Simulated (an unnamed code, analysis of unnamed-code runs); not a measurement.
# Moving an added hole between O sites in Li5SbO5 (C2/m), part 2 of 3

Aim: the energy barrier that a trapped hole meets when it moves from one O atom to another one nearby in Li5SbO5 (C2/m). The model is a cell of 88 host atoms.

unnamed code; plane-wave PAW DFT, PBEsol+U; relaxation of all atoms of a supercell at fixed charge in a uniform background; PAW set soft_1.

So far. Step 2 (The cell without the carrier): The largest displacement from an ideal site is 0.080 Å.

## Step 3: The hole on the first site

The nearest neighbour or neighbours of the site start displaced and the site's starting moment is changed by the carrier's spin, since a carrier doesn't trap itself in the undistorted lattice.

A.relax/input.yaml reads:

```yaml
crystal:
  lattice:
    - [9.66988328, -4.02806363, -0.00432597]
    - [9.66988328, 4.02806363, -0.00432597]
    - [-3.76088985, 0.0, 10.97124314]
  atoms:
    - { symbol: Li, position: [0.139462, 0.140258, 0.325974] }
    - { symbol: Li, position: [-0.000319, 0.000136, 0.250226] }
    - { symbol: Li, position: [0.345203, 0.346159, 0.43219] }
    - { symbol: Li, position: [0.153987, 0.154662, 0.068098] }
    - { symbol: Li, position: [0.359688, 0.360593, 0.174303] }
    - { symbol: Sb, position: [-0.000394, 0.000425, 0.000167] }
    - { symbol: O, position: [0.070806, 0.071691, 0.414166] }
    - { symbol: O, position: [0.249576, 0.250356, 8.8e-05] }
    - { symbol: O, position: [0.421289, 0.422514, 0.344121] }
    - { symbol: O, position: [0.078023, 0.078272, 0.156172] }
    - { symbol: O, position: [0.428412, 0.429149, 0.086178] }
    - { symbol: Li, position: [0.13952, 0.140363, 0.826076] }
    - { symbol: Li, position: [-0.000433, 0.000549, 0.750155] }
    - { symbol: Li, position: [0.345317, 0.346078, 0.932155] }
    - { symbol: Li, position: [0.153875, 0.154801, 0.568177] }
    - { symbol: Li, position: [0.359671, 0.360405, 0.67421] }
    - { symbol: Sb, position: [-0.00036, 0.000395, 0.500174] }
    - { symbol: O, position: [0.07089, 0.071607, 0.914142] }
    - { symbol: O, position: [0.249698, 0.250498, 0.500333] }
    - { symbol: O, position: [0.421771, 0.422018, 0.844096] }
    - { symbol: O, position: [0.077523, 0.078754, 0.656228] }
    - { symbol: O, position: [0.428294, 0.429243, 0.586171] }
    - { symbol: Li, position: [0.139448, 0.640278, 0.325957] }
    - { symbol: Li, position: [-0.000357, 0.50031, 0.250145] }
    - { symbol: Li, position: [0.328674, 0.865971, 0.433423] }
    - { symbol: Li, position: [0.153947, 0.654771, 0.068127] }
    - { symbol: Li, position: [0.359712, 0.86072, 0.174424] }
    - { symbol: Sb, position: [-0.000383, 0.500425, 0.000157] }
    - { symbol: O, position: [0.070873, 0.571619, 0.414147] }
    - { symbol: O, position: [0.24944, 0.750225, -0.000124] }
    - { symbol: O, position: [0.421347, 0.922431, 0.344169] }
    - { symbol: O, position: [0.077831, 0.57842, 0.1562] }
    - { symbol: O, position: [0.42842, 0.929178, 0.086171] }
    - { symbol: Li, position: [0.139552, 0.640454, 0.826151] }
    - { symbol: Li, position: [-0.000343, 0.500574, 0.750127] }
    - { symbol: Li, position: [0.345332, 0.846047, 0.932115] }
    - { symbol: Li, position: [0.153944, 0.654712, 0.56822] }
    - { symbol: Li, position: [0.359733, 0.86037, 0.674185] }
    - { symbol: Sb, position: [-0.000382, 0.500399, 0.500151] }
    - { symbol: O, position: [0.070913, 0.571632, 0.914161] }
    - { symbol: O, position: [0.249789, 0.750571, 0.50038] }
    - { symbol: O, position: [0.421602, 0.922188, 0.844097] }
    - { symbol: O, position: [0.07762, 0.578637, 0.656232] }
    - { symbol: O, position: [0.42842, 0.929138, 0.5862] }
    - { symbol: Li, position: [0.639561, 0.140485, 0.32621] }
    - { symbol: Li, position: [0.499691, 0.000606, 0.250124] }
    - { symbol: Li, position: [0.865171, 0.329455, 0.433262] }
    - { symbol: Li, position: [0.653883, 0.154827, 0.068218] }
    - { symbol: Li, position: [0.859662, 0.36042, 0.174172] }
    - { symbol: Sb, position: [0.499619, 0.00043, 0.000157] }
    - { symbol: O, position: [0.570849, 0.071658, 0.414139] }
    - { symbol: O, position: [0.749755, 0.250596, 0.000433] }
    - { symbol: O, position: [0.921622, 0.422149, 0.344086] }
    - { symbol: O, position: [0.577679, 0.078617, 0.156235] }
    - { symbol: O, position: [0.928324, 0.429213, 0.086148] }
    - { symbol: Li, position: [0.639464, 0.140234, 0.825947] }
    - { symbol: Li, position: [0.499637, 0.000233, 0.750183] }
    - { symbol: Li, position: [0.84522, 0.346159, 0.932192] }
    - { symbol: Li, position: [0.653919, 0.154753, 0.568108] }
    - { symbol: Li, position: [0.859798, 0.360598, 0.674392] }
    - { symbol: Sb, position: [0.499613, 0.000416, 0.500169] }
    - { symbol: O, position: [0.570803, 0.071701, 0.914158] }
    - { symbol: O, position: [0.749446, 0.250193, 0.4999] }
    - { symbol: O, position: [0.921441, 0.422375, 0.84413] }
    - { symbol: O, position: [0.577865, 0.078417, 0.656172] }
    - { symbol: O, position: [0.928381, 0.429167, 0.586153] }
    - { symbol: Li, position: [0.644998, 0.645906, 0.319533] }
    - { symbol: Li, position: [0.493907, 0.49502, 0.237676] }
    - { symbol: Li, position: [0.845346, 0.846032, 0.432165] }
    - { symbol: Li, position: [0.653848, 0.654828, 0.06818] }
    - { symbol: Li, position: [0.859616, 0.860503, 0.17423] }
    - { symbol: Sb, position: [0.4996, 0.500429, 0.000164] }
    - { symbol: O, position: [0.570912, 0.571588, 0.414154], spin: 1.0 }
    - { symbol: O, position: [0.749711, 0.750522, 0.000265] }
    - { symbol: O, position: [0.921766, 0.922025, 0.344099] }
    - { symbol: O, position: [0.577469, 0.578822, 0.156209] }
    - { symbol: O, position: [0.928353, 0.929211, 0.08619] }
    - { symbol: Li, position: [0.639528, 0.640184, 0.825965] }
    - { symbol: Li, position: [0.499622, 0.50021, 0.750189] }
    - { symbol: Li, position: [0.845227, 0.846171, 0.932235] }
    - { symbol: Li, position: [0.660239, 0.660858, 0.579891] }
    - { symbol: Li, position: [0.85971, 0.860582, 0.67432] }
    - { symbol: Sb, position: [0.494129, 0.494896, 0.506725] }
    - { symbol: O, position: [0.570803, 0.571691, 0.914141] }
    - { symbol: O, position: [0.749569, 0.750333, 0.500014] }
    - { symbol: O, position: [0.921223, 0.922548, 0.844149] }
    - { symbol: O, position: [0.57801, 0.578253, 0.656191] }
    - { symbol: O, position: [0.928465, 0.929097, 0.586173] }
total_charge: 1
basis:
  ecutwfc: 420
  xc_grid: 2
hamiltonian:
  xc: pbesol
  hubbard:
    sites: [{ species: O, l: p, u_eff: 7.0 }]
    projectors: ortho-atomic
  pseudopotentials: { kind: paw, paw: { folder: soft_1 }, xc_functional: pbe }
kpoints:
  mp_grid: { grid: [1, 1, 1] }
magnetization:
  spin_polarized: true
  initial_magnetization: 1
  spin_locking: { lock_magnetization: hard }
scf:
  occupations: { method: fermi_dirac, width: 0.01 }
  max_iter: 120
  lower_state_search: "off"
output:
  forces: true
relax:
  f_tol: 0.015
  max_steps: 70
  escape_saddle: false
checkpoint:
  write: "../A.relax.run"
  compress: false
  write_wavefunctions: true
  write_every: 100000
```

Command:

```sh
$ dft run input.yaml --threads 8 --pin off --max-ram 18841MiB --backend cpu --events-out ev --progress --plain --runs-dir out
```

Numbers of over 12 decimals in the logs are rounded to 6 here.

The program printed:

```text
[...]
Crystal: 88 atoms, lattice volume = 854.549 Å³
Basis set: ecut = 420 eV, 16727 PW (Γ), exchange–correlation on 144×144×160 points (8 copies of the dense FFT grid, shifted against one another)
Bands: 328, of which v1, the nominal top of the filled ones, is band 240 counted from 1 (239 counted from 0)
Symmetry: 1 space group operations
[...]
k-points: 1
[...]
Starting moments: Σ|m| = 1 μB on 1 of 88 sites
[...]
SCF iter   1: F=—  HF=-81783.195626 eV  |F-HF|=—  |Δ(HF+E_count)|=         —  Δρ=4.52e-2 (↑4.39e-2 ↓4.52e-2)  dr2=7.64e1  dr2_m=2.72e-1  M=1.000 μB ∫|m|=1.245 μB  β_m=0.30  ethr=3.10e-3  ⟨swp⟩=5.0  Hψ=2594  notcnv=0  defer=117
[...]
spin=Collinear: Resta preconditioning applied to the charge; magnetization (m = ρ↑ − ρ↓) channel mixes plain (no charge-response kernel on spin).
SCF iter   2: F=—  HF=-81794.426370 eV  |F-HF|=—  |Δ(HF+E_count)|=    1.12e1  Δρ=2.89e-2 (↑2.76e-2 ↓2.89e-2)  dr2=3.13e1  dr2_m=1.85e-1  M=1.000 μB ∫|m|=1.184 μB  β_m=0.57  ethr=3.10e-3  ⟨swp⟩=3.0  Hψ=960  notcnv=0  defer=164
[...]
SCF iter  10: F=-81809.071744 eV  HF=-81809.071737 eV  |F-HF|=6.22e-6  |Δ(HF+E_count)|=   5.40e-5  Δρ=1.20e-5 (↑1.20e-5 ↓9.69e-6)  dr2=3.25e-6  dr2_m=6.43e-8  M=1.000 μB ∫|m|=1.085 μB  ethr=1.17e-9  ⟨swp⟩=4.0  Hψ=1771  notcnv=0
SCF 1 converged in 10 iterations: F = -81809.071744 eV  dr2 = 3.25e-6
[...]
relax step   1: F+E_penalty+E_count = -81809.07174367 eV  Δ(F+E_penalty+E_count) = +0.000e0 eV  max|allowed force component| = 2.711e0 eV/Å  Δτ_max = 0.0000 Å  (10 SCF iters, dr2 threshold 5.63e-6 eV, accepted)
[...]
relax step   2: F+E_penalty+E_count = -81809.45913039 eV  Δ(F+E_penalty+E_count) = -3.874e-1 eV  max|allowed force component| = 6.456e-1 eV/Å  Δτ_max = 0.0590 Å  (5 SCF iters, dr2 threshold 1.00e-4 eV, accepted)
relax step   3: F+E_penalty+E_count = -81809.54528828 eV  Δ(F+E_penalty+E_count) = -8.616e-2 eV  max|allowed force component| = 1.652e-1 eV/Å  Δτ_max = 0.0392 Å  (5 SCF iters, dr2 threshold 2.61e-5 eV, accepted)
relax step   4: F+E_penalty+E_count = -81809.56787046 eV  Δ(F+E_penalty+E_count) = -2.258e-2 eV  max|allowed force component| = 2.032e-1 eV/Å  Δτ_max = 0.0230 Å  (6 SCF iters, dr2 threshold 1.71e-6 eV, accepted)
relax step   5: F+E_penalty+E_count = -81809.57504312 eV  Δ(F+E_penalty+E_count) = -7.173e-3 eV  max|allowed force component| = 9.691e-2 eV/Å  Δτ_max = 0.0165 Å  (5 SCF iters, dr2 threshold 2.70e-6 eV, accepted)
relax step   6: F+E_penalty+E_count = -81809.55452431 eV  Δ(F+E_penalty+E_count) = +2.052e-2 eV  max|allowed force component| = 5.227e-1 eV/Å  Δτ_max = 0.0804 Å  (7 SCF iters, dr2 threshold 2.14e-6 eV, rejected (line search))
relax step   7: F+E_penalty+E_count = -81809.58005498 eV  Δ(F+E_penalty+E_count) = -5.012e-3 eV  max|allowed force component| = 5.479e-2 eV/Å  Δτ_max = 0.0349 Å  (8 SCF iters, accepted)
relax step   8: F+E_penalty+E_count = -81809.58053043 eV  Δ(F+E_penalty+E_count) = -4.755e-4 eV  max|allowed force component| = 3.856e-2 eV/Å  Δτ_max = 0.0088 Å  (5 SCF iters, dr2 threshold 6.83e-7 eV, accepted)
relax step   9: F+E_penalty+E_count = -81809.58091110 eV  Δ(F+E_penalty+E_count) = -3.807e-4 eV  max|allowed force component| = 9.982e-3 eV/Å  Δτ_max = 0.0057 Å  (5 SCF iters, dr2 threshold 4.75e-7 eV, accepted)
iter 1 solved again at ethr=2.67e-11 eV; its pass at ethr=3.10e-3 eV (dr2=1.28e-7 eV) is discarded
[...]
SCF iter   2: F=-81809.580911 eV  HF=-81809.580911 eV  |F-HF|=1.71e-8  |Δ(HF+E_count)|=   2.39e-9  Δρ=1.27e-6 (↑1.20e-6 ↓1.27e-6)  dr2=4.96e-8  dr2_m=2.81e-10  M=1.000 μB ∫|m|=1.082 μB  ethr=2.09e-11  ⟨swp⟩=2.0  Hψ=1830  notcnv=0
SCF 10 converged in 2 iterations: F = -81809.580911 eV  dr2 = 4.96e-8
relax step  10: F+E_penalty+E_count = -81809.58091113 eV  Δ(F+E_penalty+E_count) = -3.268e-8 eV  max|allowed force component| = 9.980e-3 eV/Å  Δτ_max = 0.0000 Å  (2 SCF iters, accepted)
NSCF: frozen V_eff on 1 k-points
[...]
SCF converged after 2 iterations
Magnetization: 1.0000 μB (240.0000 up, 239.0000 down)
Absolute magnetization: 1.0810 μB (∫|ρ↑−ρ↓|, with the PAW one-centre terms)
[...]
Per-site moments (μB) at R_I (Å): [(-4.071931142825718e-6, 0.788719), (1.9584445243330672e-6, 0.800371), (-1.3925839654913784e-5, 0.827727), [... 85 left out ...]
Free energy (F): -81809.580911 eV
[...]
Internal energy: -81809.580911 eV  (E = F + TS)
E sigma→0 (E₀):  -81809.580911 eV
Fermi energy:    4.672162 (↑ 5.515708, ↓ 4.669348) eV
[...]
--- Forces (eV/Å), atoms counted from 1 ---
  atom   1  Li    -0.00154090     0.00007759    -0.00460193
  atom   2  Li    -0.00363107     0.00003620    -0.00069747
  [... 22 atoms left out ...]
  atom  25  Li     0.00531922     0.00193665    -0.00213289
  [... 1 atom left out ...]
  atom  27  Li    -0.00125905     0.00045533    -0.00036650
  [... 3 atoms left out ...]
  atom  31  O     -0.00183072     0.00252195    -0.00060388
  [... 15 atoms left out ...]
  atom  47  Li     0.00528217    -0.00191515    -0.00196657
  [... 1 atom left out ...]
  atom  49  Li    -0.00103939    -0.00033358     0.00007391
  [... 3 atoms left out ...]
  atom  53  O     -0.00186339    -0.00246527    -0.00050828
  [... 13 atoms left out ...]
  atom  67  Li    -0.00090225     0.00003154     0.00615445
  atom  68  Li     0.00311937    -0.00001890     0.00556034
  [... 4 atoms left out ...]
  atom  73  O     -0.00320425     0.00008308    -0.00442159
  [... 2 atoms left out ...]
  atom  76  O     -0.00023732    -0.00024117    -0.00340119
  [... 12 atoms left out ...]
  max |Σ_I F_I| component: 3.47e-5 eV/Å
--- Band table (eV) ---
[...]
Occupation matrices written to <dir>
--- Relaxed structure (10 steps of the walk, 9 accepted, 0 SCFs on fresh bases) ---
  F+E_penalty+E_count = -81809.58091113 eV   max|allowed force component| = 9.980e-3 eV/Å
  atoms:
    - { symbol: Li, position: [0.140261, 0.141028, 0.321974] }
    - { symbol: Li, position: [2.1592374155381122e-5, 0.000714, 0.247682] }
    [... 22 atoms left out ...]
    - { symbol: Li, position: [0.323366, 0.875322, 0.435482] }
    [... 1 atom left out ...]
    - { symbol: Li, position: [0.357591, 0.860777, 0.172455] }
    [... 3 atoms left out ...]
    - { symbol: O, position: [0.419566, 0.922068, 0.345208] }
    [... 15 atoms left out ...]
    - { symbol: Li, position: [0.874500, 0.324189, 0.435437] }
    [... 1 atom left out ...]
    - { symbol: Li, position: [0.859902, 0.358275, 0.172307] }
    [... 3 atoms left out ...]
    - { symbol: O, position: [0.921276, 0.420361, 0.345172] }
    [... 13 atoms left out ...]
    - { symbol: Li, position: [0.646187, 0.646993, 0.319728] }
    - { symbol: Li, position: [0.495439, 0.496411, 0.241981] }
    [... 4 atoms left out ...]
    - { symbol: O, position: [0.575238, 0.575983, 0.410574] }
    [... 2 atoms left out ...]
    - { symbol: O, position: [0.576614, 0.577722, 0.157200] }
    [... 12 atoms left out ...]
```

It took 58 s on 8 threads of Arm Neoverse V2, shared host; peak memory 2 GiB; 7.2 min of CPU time.

Step by step:

```
step  energy less that of the first step (eV)  largest force component (eV/Å)
   1                                   0.0000                          2.7107
   2                                  -0.3874                          0.6456
   3                                  -0.4735                          0.1652
   4                                  -0.4961                          0.2032
   5                                  -0.5033                          0.0969
   6                                  -0.4828                          0.5227
   7                                  -0.5083                          0.0548
   8                                  -0.5088                          0.0386
   9                                  -0.5092                          0.0100
  10                                  -0.5092                          0.0100
```

Relaxation step 6 was tried and not accepted.

The atoms that moved most (Å):

```
atom      dx      dy      dz  length
Li79  -0.129   0.000   0.077   0.150
 O63   0.113   0.034  -0.043   0.126
 O41   0.110  -0.034  -0.046   0.124
 O73   0.098   0.000  -0.039   0.105
Li59  -0.074  -0.035   0.041   0.091
Li37  -0.074   0.034   0.040   0.090
Li15   0.029   0.000   0.075   0.081
 Li3  -0.070   0.000   0.016   0.071
```

The moves above count from the input, in which the site's nearest neighbours were already displaced; the distances below compare with the cell without the carrier.

Distances from O73 without and with the hole:

```
atom  without (Å)  with (Å)
Li67         1.92      1.98
Sb83         1.95      2.15
Li68         1.95      2.06
Li81         1.98      2.07
Li47         2.06      2.27
Li25         2.06      2.27
```

The largest changes of the moments are 0.78 μB on O73, 0.01 μB on O63 and 0.01 μB on O41. The largest part sits on the chosen site.

## Step 4: The hole on the second site

The same start is made on the second site, to get the end of the hop.

B.relax/input.yaml reads:

```yaml
crystal:
  lattice:
    - [9.66988328, -4.02806363, -0.00432597]
    - [9.66988328, 4.02806363, -0.00432597]
    - [-3.76088985, 0.0, 10.97124314]
  atoms:
    - { symbol: Li, position: [0.139462, 0.140258, 0.325974] }
    - { symbol: Li, position: [-0.000319, 0.000136, 0.250226] }
[... 22 atom lines left out ...]
    - { symbol: Li, position: [0.345294, 0.846097, 0.432237] }
[... 21 atom lines left out ...]
    - { symbol: Li, position: [0.845297, 0.346076, 0.432075] }
[... 19 atom lines left out ...]
    - { symbol: Li, position: [0.644447, 0.645356, 0.339038] }
    - { symbol: Li, position: [0.493923, 0.495036, 0.256634] }
[... 4 atom lines left out ...]
    - { symbol: O, position: [0.570912, 0.571588, 0.414154] }
[... 2 atom lines left out ...]
    - { symbol: O, position: [0.577469, 0.578822, 0.156209], spin: 1.0 }
[... 11 atom lines left out ...]
    - { symbol: O, position: [0.928465, 0.929097, 0.586173] }
total_charge: 1
basis:
  ecutwfc: 420
  xc_grid: 2
hamiltonian:
  xc: pbesol
  hubbard:
    sites: [{ species: O, l: p, u_eff: 7.0 }]
    projectors: ortho-atomic
  pseudopotentials: { kind: paw, paw: { folder: soft_1 }, xc_functional: pbe }
kpoints:
  mp_grid: { grid: [1, 1, 1] }
magnetization:
  spin_polarized: true
  initial_magnetization: 1
  spin_locking: { lock_magnetization: hard }
scf:
  occupations: { method: fermi_dirac, width: 0.01 }
  max_iter: 120
  lower_state_search: "off"
output:
  forces: true
relax:
  f_tol: 0.015
  max_steps: 70
  escape_saddle: false
checkpoint:
  write: "../B.relax.run"
  compress: false
  write_wavefunctions: true
  write_every: 100000
```

The program printed:

```text
[...]
Crystal: 88 atoms, lattice volume = 854.549 Å³
Basis set: ecut = 420 eV, 16727 PW (Γ), exchange–correlation on 144×144×160 points (8 copies of the dense FFT grid, shifted against one another)
Bands: 328, of which v1, the nominal top of the filled ones, is band 240 counted from 1 (239 counted from 0)
Symmetry: 1 space group operations
[...]
k-points: 1
[...]
Starting moments: Σ|m| = 1 μB on 1 of 88 sites
[...]
SCF iter   1: F=—  HF=-81783.623417 eV  |F-HF|=—  |Δ(HF+E_count)|=         —  Δρ=4.54e-2 (↑4.39e-2 ↓4.54e-2)  dr2=7.66e1  dr2_m=2.73e-1  M=1.000 μB ∫|m|=1.275 μB  β_m=0.30  ethr=3.10e-3  ⟨swp⟩=5.0  Hψ=2589  notcnv=0  defer=115
[...]
F+E_penalty+E_count = -81810.00499059 eV   max|allowed force component| = 1.304e-2 eV/Å
  atoms:
    - { symbol: Li, position: [0.140380, 0.141175, 0.332977] }
    - { symbol: Li, position: [-0.001799, -0.001061, 0.253668] }
[...]
- { symbol: Li, position: [0.342874, 0.845780, 0.432638] }
    [... 1 atom left out ...]
    - { symbol: Li, position: [0.336557, 0.896772, 0.178365] }
[...]
- { symbol: O, position: [0.416048, 0.924967, 0.343666] }
[...]
- { symbol: Li, position: [0.844975, 0.343678, 0.432597] }
    [... 1 atom left out ...]
    - { symbol: Li, position: [0.895932, 0.337307, 0.178313] }
[...]
- { symbol: O, position: [0.924175, 0.416856, 0.343642] }
    [... 13 atoms left out ...]
    - { symbol: Li, position: [0.646319, 0.647152, 0.342146] }
    - { symbol: Li, position: [0.492275, 0.493141, 0.256729] }
    [... 4 atoms left out ...]
    - { symbol: O, position: [0.569656, 0.570415, 0.413359] }
    [... 2 atoms left out ...]
    - { symbol: O, position: [0.582456, 0.583335, 0.160367] }
    [... 12 atoms left out ...]
[key lines of the parts left out:]
SCF converged after 5 iterations
Magnetization: 1.0000 μB (240.0000 up, 239.0000 down)
Free energy (F): -81810.004991 eV
Fermi energy:    4.916548 (↑ 5.511500, ↓ 4.913716) eV
```

Elapsed: 67 s, on 8 threads; peak memory 2 GiB; 8.2 min of CPU time.

Distances from O76 without and with the hole:

```
atom  without (Å)  with (Å)
Li67         1.94      2.07
Sb72         1.94      2.14
Li70         2.05      2.13
Li27         2.10      2.34
Li49         2.10      2.34
Li68         2.13      2.36
```

The largest changes of the moments are 0.81 μB on O76, 0.01 μB on O52 and 0.01 μB on O30. The largest part sits on the chosen site.

(Continued in part 3 of 3.)

[Logs are printed without paths, hosts, clocks, repeated set-up lines and the standing remarks that a program may print on its own settings, such as how far it seeks lower states.]

[Hosts, paths, dates, database ids (printed as entryN), source tags and the programs' standing remarks are cut or masked in the printed files.]
